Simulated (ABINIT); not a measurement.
# MoS2 (P6_3/mmc): G0W0 with and without spin-orbit coupling

Is the spin-orbit change of the gap of MoS2 (P6_3/mmc) the same in DFT and in GW?

Program: ABINIT 10.8.3. Level of theory: PBE and many-body steps on it, plane waves. Results are calculated unless marked as measured.

The database entry behind the starting cell differs from later determinations by our own check (about 0.3 % long), so it need not match the best structure at ambient conditions.

### Step 1. The starting structure

Symmetry: P6_3/mmc, No. 194, hexagonal system. Conventional cell: a = 3.169 Å, b = 3.169 Å, c = 12.324 Å, α = 90.00°, β = 90.00°, γ = 120.00°. Mo has 6 S at 2.41 Å nearest. Nearest to S lie 3 Mo at 2.41 Å. Farther neighbours and most contacts between anions are not listed.

The cell and positions come from the Crystallography Open Database and are kept as given unless a step says otherwise.

### Step 2. Empty states on the mesh, 3×3×1 mesh, 190 bands

This step: ABINIT 10.8.3; DFT, PBE, plane waves, norm-conserving pseudopotentials.

The sums over transitions need many empty states on a uniform mesh; this step solves for them.

Input file run.abi:

```
acell 3*1.0 Angstrom
rprim 
  3.169000000004 -0.000000000001 0.000000000000
  -1.584500000001 2.744434504597 0.000000000000
  0.000000000000 0.000000000000 12.324000000000
ntypat 2
znucl 42 16
natom 6
typat 1 1 2 2 2 2
xred 
  0.333333333333 0.666666666667 0.250000000000
  0.666666666667 0.333333333333 0.750000000000
  0.333333333333 0.666666666667 0.623000000000
  0.666666666667 0.333333333333 0.123000000000
  0.333333333333 0.666666666667 0.877000000000
  0.666666666667 0.333333333333 0.377000000000
pp_dirpath "pseudos"
pseudos "Mo.upf, S.upf"
ecut 36
ngkpt 3 3 1
nshiftk 1
shiftk 0 0 0
kptopt 1
chksymbreak 0
iscf -2
irdden 1
istwfk *1
nband 190
nbdbuf 16
tolwfr 1e-09
nstep 60
prtvol 0
indata_prefix "in"
outdata_prefix "out"
tmpdata_prefix "tmp"
```

Started as:

```console
OMP_NUM_THREADS=2 mpirun -n 3 abinit run.abi > log
```

Numbers of over 12 decimals in the logs are rounded to 6 here.

Output:

```text
.Version 10.8.3 of ABINIT. v10.8.2 released Aug 2026.

 Symmetries : space group P6_3/m m c (#194); Bravais hP (primitive hexag.)
[... echo of the input left out ...]
== DATASET  1 ==================================================================
-   mpi_nproc: 3, omp_nthreads: 2 (-1 if OMP is not activated)

--- !DatasetInfo
iteration_state: {dtset: 1, }
dimensions: {natom: 6, nkpt: 3, mband: 190, nsppol: 1, nspinor: 1, nspden: 1, mpw: 7476, }
cutoff_energies: {ecut:  36.0, pawecutdg:  -1.0, }
[...]
2.49217    2.51679    2.51679    2.54766    2.55232    2.56540    2.56540    2.57091
   2.58190    2.59122    2.59122    2.60285    2.61248    2.61674    2.61674    2.64192
   2.64192    2.66147    2.67532    2.67551    2.68447    2.69993
 prteigrs : prtvol=0 or 1, do not print more k-points.

== END DATASET(S) ==============================================================
================================================================================

 -outvars: echo values of variables after computation  --------
            nband         190
             nkpt           3
          spgroup         194
 [... the other variables as echoed above ...]

 Calculation completed.
```

It took 47 s on 3 MPI ranks of Arm Neoverse V1, shared host; peak memory 0.35 GiB.

Numbers from this step:

```
gap                                                           : 1.052 eV
k of the valence top                                          : 0, 0, 0
k of the conduction bottom                                    : 0.3333, 0.3333, 0
least direct gap                                              : 1.654 eV
k points computed                                             : 3
lowest point of the top converged band, above the valence top : 59.9309 eV
```

On this mesh the gap is 1.052 eV.

The density comes from a self-consistent run that is not shown.

### Step 3. Screening, 3×3×1 mesh, 174 bands, screening to 133.3 eV

The RPA dielectric matrix is built and inverted for each q.

This step: RPA screening on PBE, plane waves, norm-conserving pseudopotentials.

Edit run.abi of step 2 so:

```diff
@@ -24,10 +24,11 @@
 chksymbreak 0
-iscf -2
-irdden 1
 istwfk *1
-nband 190
-nbdbuf 16
-tolwfr 1e-09
-nstep 60
-prtvol 0
+occopt 1
+irdwfk 1
+optdriver 3
+nband 174
+ecuteps 4.9
+inclvkb 0
+awtr 1
+symchi 1
 indata_prefix "in"
```

Started as:

```console
OMP_NUM_THREADS=1 mpirun -n 8 abinit run.abi > log
```

Output:

```text
.Version 10.8.3 of ABINIT. v10.8.2 released Aug 2026.

 Symmetries : space group P6_3/m m c (#194); Bravais hP (primitive hexag.)
[... echo of the input left out ...]
== DATASET  1 ==================================================================
-   mpi_nproc: 8, omp_nthreads: 1 (-1 if OMP is not activated)

--- !DatasetInfo
iteration_state: {dtset: 1, }
dimensions: {natom: 6, nkpt: 3, mband: 174, nsppol: 1, nspinor: 1, nspden: 1, mpw: 7476, }
cutoff_energies: {ecut:  36.0, pawecutdg:  -1.0, }
electrons: {nelect:   5.20000000E+01, charge:   0.00000000E+00, occopt:   1.00000000E+00, tsmear:   1.00000000E-02, }

 SCREENING: Calculation of the susceptibility and dielectric matrices

 Based on a program developped by R.W. Godby, V. Olevano, G. Onida, and L. Reining.
 Incorporated in ABINIT by V. Olevano, G.-M. Rignanese, and M. Torrent.
.Using double precision arithmetic ; gwpc =  8

[... cell and pseudopotentials left out ...]
--------------------------------------------------------------------------------

 ==== K-mesh for the wavefunctions ====
 Number of points in the irreducible wedge :     3
[... list of points left out ...]
 Together with 24 symmetry operations and time-reversal symmetry
 yields     9 points in the full Brillouin Zone.

 ==== Q-mesh for the screening function ====
 Number of points in the irreducible wedge :     3
[... list of points left out ...]
 Together with 24 symmetry operations and time-reversal symmetry
 yields     9 points in the full Brillouin Zone.

 setmesh: FFT mesh size selected  =    20x   20x   90
          total number of points  =        36000

 vcoul_init : cutoff-mode = AUXILIARY_FUNCTION
 q-points for optical limit:   1
     1)      0.000010    0.000020    0.000030

- screening: taking advantage of time-reversal symmetry
- Maximum band index for partially occupied states nbvw = 26
- Remaining bands to be divided among processors   nbcw = 148
- Number of bands treated by each node ~18

 Number of electrons calculated from density =   52.0000; Expected =   52.0000
 average of density, n =  0.071892
 r_s =    1.4919
 omega_plasma =   25.8640 [eV]

 calculating chi0 at frequencies [eV] :
  1    0.000000E+00    0.000000E+00
  2    0.000000E+00    2.586399E+01

--------------------------------------------------------------------------------
  q-point number  1        q = ( 0.000000, 0.000000, 0.000000) [r.l.u.]
--------------------------------------------------------------------------------
[... chi0 elements left out ...]
 For q-point:  0.000010 0.000020 0.000030
  dielectric constant =  19.1470
  dielectric constant without local fields =  21.7122

  Average fulfillment of the sum rule on Im[epsilon] for q-point    1 :     78.94  [%]
[... wings left out ...]
  q-point number  2        q = ( 0.333333, 0.000000, 0.000000) [r.l.u.]
--------------------------------------------------------------------------------
[... chi0 elements left out ...]
  Average fulfillment of the sum rule on Im[epsilon] for q-point    2 :     76.03  [%]

 [... 1 further q-points ...]
```

The job ended after 11 s (8 MPI ranks; peak memory 1.3 GiB; 87 s of CPU time).

This step gave:

```
ε∞ with local fields, on this mesh, along the program's q direction : 19.15
the same without local fields                                       : 21.71
plasma frequency                                                    : 25.86 eV
plane waves in the screening matrix                                 : 341
```

Local fields lower ε∞ by 12 %. On a Γ-centred mesh this coarse the value itself is usually too large, while a short band sum pulls it down.

### Step 4. Scalar-relativistic

The self-energy is evaluated for the states that the input lists, and the levels follow from it, in one-shot runs by the linearised quasiparticle equation.

This step: G0W0 on PBE, plane waves, norm-conserving pseudopotentials.

Edit run.abi of step 3 so:

```diff
@@ -27,8 +27,17 @@
 irdwfk 1
-optdriver 3
+optdriver 4
 nband 174
+gwcalctyp 0
+ecutsigx 36
+symsigma 1
+nkptgw 2
+kptgw 
+  0.0000000000 0.0000000000 0.0000000000
+  0.3333333333 0.3333333333 0.0000000000
+bdgw 
+  25 28
+  25 28
 ecuteps 4.9
-inclvkb 0
-awtr 1
-symchi 1
+irdscr 1
+ppmodel 1
 indata_prefix "in"
```

Output:

```text
.Version 10.8.3 of ABINIT. v10.8.2 released Aug 2026.

 Symmetries : space group P6_3/m m c (#194); Bravais hP (primitive hexag.)
[... echo of the input left out ...]
== DATASET  1 ==================================================================
-   mpi_nproc: 8, omp_nthreads: 1 (-1 if OMP is not activated)

--- !DatasetInfo
iteration_state: {dtset: 1, }
dimensions: {natom: 6, nkpt: 3, mband: 174, nsppol: 1, nspinor: 1, nspden: 1, mpw: 7476, }
cutoff_energies: {ecut:  36.0, pawecutdg:  -1.0, }
electrons: {nelect:   5.20000000E+01, charge:   0.00000000E+00, occopt:   1.00000000E+00, tsmear:   1.00000000E-02, }

 SIGMA: Calculation of the GW corrections

 Based on a program developped by R.W. Godby, V. Olevano, G. Onida, and L. Reining.
 Incorporated in ABINIT by V. Olevano, G.-M. Rignanese, and M. Torrent.
.Using double precision arithmetic ; gwpc =  8

[... cell and pseudopotentials left out ...]
--------------------------------------------------------------------------------

 ==== K-mesh for the wavefunctions ====
 Number of points in the irreducible wedge :     3
[... list of points left out ...]
 Together with 24 symmetry operations and time-reversal symmetry
 yields     9 points in the full Brillouin Zone.

 ==== Q-mesh for screening function ====
 Number of points in the irreducible wedge :     3
[... list of points left out ...]
 Together with 24 symmetry operations and time-reversal symmetry
 yields     9 points in the full Brillouin Zone.

 vcoul_init : cutoff-mode = AUXILIARY_FUNCTION
 q-points for optical limit:   1
     1)      0.000010    0.000020    0.000030
 setmesh: FFT mesh size selected  =    32x   32x  128
          total number of points  =       131072

 Number of electrons calculated from density =   52.0000; Expected =   52.0000
 average of density, n =  0.071892
 r_s =    1.4919
 omega_plasma =   25.8640 [eV]

 === KS Band Gaps ===
  >>>> For spin  1
   Minimum direct gap =   1.6539 [eV], located at k-point      :   0.3333  0.3333  0.0000
   Fundamental gap    =   1.0518 [eV], Top of valence bands at :   0.0000  0.0000  0.0000
                                       Bottom of conduction at :   0.3333  0.3333  0.0000
 SIGMA fundamental parameters:
 PLASMON POLE MODEL  1
 number of plane-waves for SigmaX                 7437
 number of plane-waves for SigmaC and W            341
 number of plane-waves for wavefunctions          7437
 number of bands                                   174
 number of independent spin polarizations            1
 number of spinorial components                      1
 number of k-points in IBZ                           3
 number of q-points in IBZ                           3
 number of symmetry operations                      24
 number of k-points in BZ                            9
 number of q-points in BZ                            9
 number of frequencies for dSigma/dE                 9
 frequency step for dSigma/dE [eV]                0.25
 number of omega for Sigma on real axis              0
 max omega for Sigma on real axis  [eV]           0.00
 zcut for avoiding poles [eV]                     0.10

 EPSILON^-1 parameters (SCR file):
 dimension of the eps^-1 matrix on file            341
 dimension of the eps^-1 matrix used               341
 number of plane-waves for wavefunctions          7437
 number of bands                                   174
 number of q-points in IBZ                           3
 number of frequencies                               2
 number of real frequencies                          1
 number of imag frequencies                          1

 matrix elements of self-energy operator (all in [eV])

 Perturbative Calculation

--- !SelfEnergy_ee
iteration_state: {dtset: 1, }
kpoint     : [   0.000,    0.000,    0.000, ]
spin       : 1
KS_gap     :    2.100
QP_gap     :    2.534
Delta_QP_KS:    0.435
data: !SigmaeeData |
     Band     E0 <VxcDFT>   SigX SigC(E0)      Z dSigC/dE  Sig(E)    E-E0       E
       25   7.290 -15.395 -16.765   1.446   0.778  -0.286 -15.336   0.059   7.349
       26   8.434 -16.370 -17.413   1.218   0.775  -0.291 -16.234   0.135   8.570
       27  10.534 -15.683 -10.950  -4.001   0.779  -0.284 -15.113   0.570  11.104
       28  10.534 -15.683 -10.950  -4.001   0.779  -0.284 -15.113   0.570  11.104

--- !SelfEnergy_ee
iteration_state: {dtset: 1, }
kpoint     : [   0.333,    0.333,    0.000, ]
spin       : 1
KS_gap     :    1.654
QP_gap     :    2.278
Delta_QP_KS:    0.624
data: !SigmaeeData |
     Band     E0 <VxcDFT>   SigX SigC(E0)      Z dSigC/dE  Sig(E)    E-E0       E
       25   7.670 -16.196 -17.477   1.440   0.777  -0.287 -16.073   0.123   7.794
       26   7.832 -16.549 -17.783   1.431   0.776  -0.289 -16.396   0.153   7.985
       27   9.486 -17.601 -12.714  -3.882   0.773  -0.294 -16.824   0.777  10.263
       28   9.486 -17.601 -12.714  -3.882   0.773  -0.294 -16.824   0.777  10.263

== END DATASET(S) ==============================================================
================================================================================

 -outvars: echo values of variables after computation  --------
           etotal      0.0000000000E+00
            nband         174
             nkpt           3
          spgroup         194
 [... the other variables as echoed above ...]

 Calculation completed.
```

It took 8.5 s on 8 MPI ranks; peak memory 1.4 GiB; 67 s of CPU time.

Numbers from this step:

```yaml
g0w0_gap_on_the_points_computed: 1.693 eV
starting_gap_on_the_mesh: 1.052 eV
k_of_the_valence_top: 0, 0, 0
k_of_the_conduction_bottom: 0.3333, 0.3333, 0
z_at_the_valence_top: 0.775
z_at_the_conduction_bottom: 0.773
least_direct_g0w0_gap_on_the_computed_points: 2.278 eV
```

The gap on the mesh goes from 1.05 eV to 1.69 eV, a correction of +0.64 eV.

### Step 5. Empty states on the mesh, 3×3×1 mesh, 382 bands

This step: DFT, PBE with spin-orbit coupling, plane waves, norm-conserving pseudopotentials.

Edit run.abi of step 4 so:

```diff
@@ -19,2 +19,3 @@
 ecut 36
+nspinor 2
 ngkpt 3 3 1
@@ -24,20 +25,10 @@
 chksymbreak 0
+iscf -2
+irdden 1
 istwfk *1
-occopt 1
-irdwfk 1
-optdriver 4
-nband 174
-gwcalctyp 0
-ecutsigx 36
-symsigma 1
-nkptgw 2
-kptgw 
-  0.0000000000 0.0000000000 0.0000000000
-  0.3333333333 0.3333333333 0.0000000000
-bdgw 
-  25 28
-  25 28
-ecuteps 4.9
-irdscr 1
-ppmodel 1
+nband 382
+nbdbuf 34
+tolwfr 1e-09
+nstep 60
+prtvol 0
 indata_prefix "in"
```

Started as:

```console
OMP_NUM_THREADS=2 mpirun -n 3 abinit run.abi > log
```

Output:

```text
.Version 10.8.3 of ABINIT. v10.8.2 released Aug 2026.

 Symmetries : space group P6_3/m m c (#194); Bravais hP (primitive hexag.)
[... echo of the input left out ...]
== DATASET  1 ==================================================================
-   mpi_nproc: 3, omp_nthreads: 2 (-1 if OMP is not activated)

--- !DatasetInfo
iteration_state: {dtset: 1, }
dimensions: {natom: 6, nkpt: 3, mband: 382, nsppol: 1, nspinor: 2, nspden: 1, mpw: 7476, }
cutoff_energies: {ecut:  36.0, pawecutdg:  -1.0, }
[...]
2.61249    2.61249    2.61665    2.61665    2.61678    2.61678    2.64164    2.64165
   2.64213    2.64215    2.66119    2.66142    2.67320    2.67349    2.67697    2.67747
   2.68267    2.68505    2.69855    2.69982    2.70037    2.70148
 prteigrs : prtvol=0 or 1, do not print more k-points.

== END DATASET(S) ==============================================================
================================================================================

 -outvars: echo values of variables after computation  --------
            nband         382
             nkpt           3
          spgroup         194
 [... the other variables as echoed above ...]

 Calculation completed.
```

The job ended after 5.4 min (3 MPI ranks; peak memory 0.59 GiB).

This step gave:

| Quantity | Value |
| --- | --- |
| gap | 1.045 eV |
| k of the valence top | 0, 0, 0 |
| k of the conduction bottom | 0.3333, 0.3333, 0 |
| least direct gap | 1.622 eV |
| k points computed | 3 |
| lowest point of the top converged band, above the valence top | 59.9279 eV |

On this mesh the gap is 1.045 eV.

The density comes from a self-consistent run that is not shown, made with spin-orbit coupling and fully relativistic files.

### Step 6. Screening, 3×3×1 mesh, 348 bands, screening to 133.3 eV

This step: RPA screening on PBE with spin-orbit coupling, plane waves, norm-conserving pseudopotentials.

Edit run.abi of step 5 so:

```diff
@@ -25,10 +25,11 @@
 chksymbreak 0
-iscf -2
-irdden 1
 istwfk *1
-nband 382
-nbdbuf 34
-tolwfr 1e-09
-nstep 60
-prtvol 0
+occopt 1
+irdwfk 1
+optdriver 3
+nband 348
+ecuteps 4.9
+inclvkb 0
+awtr 1
+symchi 1
 indata_prefix "in"
```

Started as:

```console
OMP_NUM_THREADS=1 mpirun -n 8 abinit run.abi > log
```

Output:

```text
.Version 10.8.3 of ABINIT. v10.8.2 released Aug 2026.

 Symmetries : space group P6_3/m m c (#194); Bravais hP (primitive hexag.)
[... echo of the input left out ...]
== DATASET  1 ==================================================================
-   mpi_nproc: 8, omp_nthreads: 1 (-1 if OMP is not activated)

--- !DatasetInfo
iteration_state: {dtset: 1, }
dimensions: {natom: 6, nkpt: 3, mband: 348, nsppol: 1, nspinor: 2, nspden: 1, mpw: 7476, }
cutoff_energies: {ecut:  36.0, pawecutdg:  -1.0, }
electrons: {nelect:   5.20000000E+01, charge:   0.00000000E+00, occopt:   1.00000000E+00, tsmear:   1.00000000E-02, }

 SCREENING: Calculation of the susceptibility and dielectric matrices

 Based on a program developped by R.W. Godby, V. Olevano, G. Onida, and L. Reining.
 Incorporated in ABINIT by V. Olevano, G.-M. Rignanese, and M. Torrent.
.Using double precision arithmetic ; gwpc =  8

[... cell and pseudopotentials left out ...]
--------------------------------------------------------------------------------

 ==== K-mesh for the wavefunctions ====
 Number of points in the irreducible wedge :     3
[... list of points left out ...]
 Together with 24 symmetry operations and time-reversal symmetry
 yields     9 points in the full Brillouin Zone.

 ==== Q-mesh for the screening function ====
 Number of points in the irreducible wedge :     3
[... list of points left out ...]
 Together with 24 symmetry operations and time-reversal symmetry
 yields     9 points in the full Brillouin Zone.

 setmesh: FFT mesh size selected  =    20x   20x   90
          total number of points  =        36000

 vcoul_init : cutoff-mode = AUXILIARY_FUNCTION
 q-points for optical limit:   1
     1)      0.000010    0.000020    0.000030

- screening: taking advantage of time-reversal symmetry
- Maximum band index for partially occupied states nbvw = 52
- Remaining bands to be divided among processors   nbcw = 296
- Number of bands treated by each node ~37

 Number of electrons calculated from density =   52.0000; Expected =   52.0000
 average of density, n =  0.071892
 r_s =    1.4919
 omega_plasma =   25.8640 [eV]

 calculating chi0 at frequencies [eV] :
  1    0.000000E+00    0.000000E+00
  2    0.000000E+00    2.586399E+01

--------------------------------------------------------------------------------
  q-point number  1        q = ( 0.000000, 0.000000, 0.000000) [r.l.u.]
--------------------------------------------------------------------------------
[... chi0 elements left out ...]
 For q-point:  0.000010 0.000020 0.000030
  dielectric constant =  19.2838
  dielectric constant without local fields =  21.8616

  Average fulfillment of the sum rule on Im[epsilon] for q-point    1 :     78.95  [%]
[... wings left out ...]
  q-point number  2        q = ( 0.333333, 0.000000, 0.000000) [r.l.u.]
--------------------------------------------------------------------------------
[... chi0 elements left out ...]
  Average fulfillment of the sum rule on Im[epsilon] for q-point    2 :     76.04  [%]

 [... 1 further q-points ...]
```

Run time: 59 s. Hardware: 8 MPI ranks; peak memory 3.5 GiB; 7.9 min of CPU time.

This step gave:

```
ε∞ with local fields, on this mesh, along the program's q direction : 19.28
the same without local fields                                       : 21.86
plasma frequency                                                    : 25.86 eV
plane waves in the screening matrix                                 : 341
```

[end of part 1 of 2]

[Paths, hosts, dates, memory and timing lines, banners, echoed tables and standing remarks are left out of the program output.]

[Logs are printed without paths, hosts, clocks, repeated set-up lines and the standing remarks that a program may print on its own settings, such as how far it seeks lower states.]

[Runs of the session that timed out or met a known fault of the program may be left out.]

[Hosts, paths, dates, database ids (printed as entryN), source tags and the programs' standing remarks are cut or masked in the printed files.]

[G0W0 gaps are taken among the corrected bands and points alone; a level outside them can change the order at an edge.]

[Where the unnamed code stands beside ABINIT at settings called matched, ABINIT's density can come from a denser mesh and the files from another edition; pairs whose starting gaps differed by over 0.03 eV were left out, so agreement reads better than it is.]
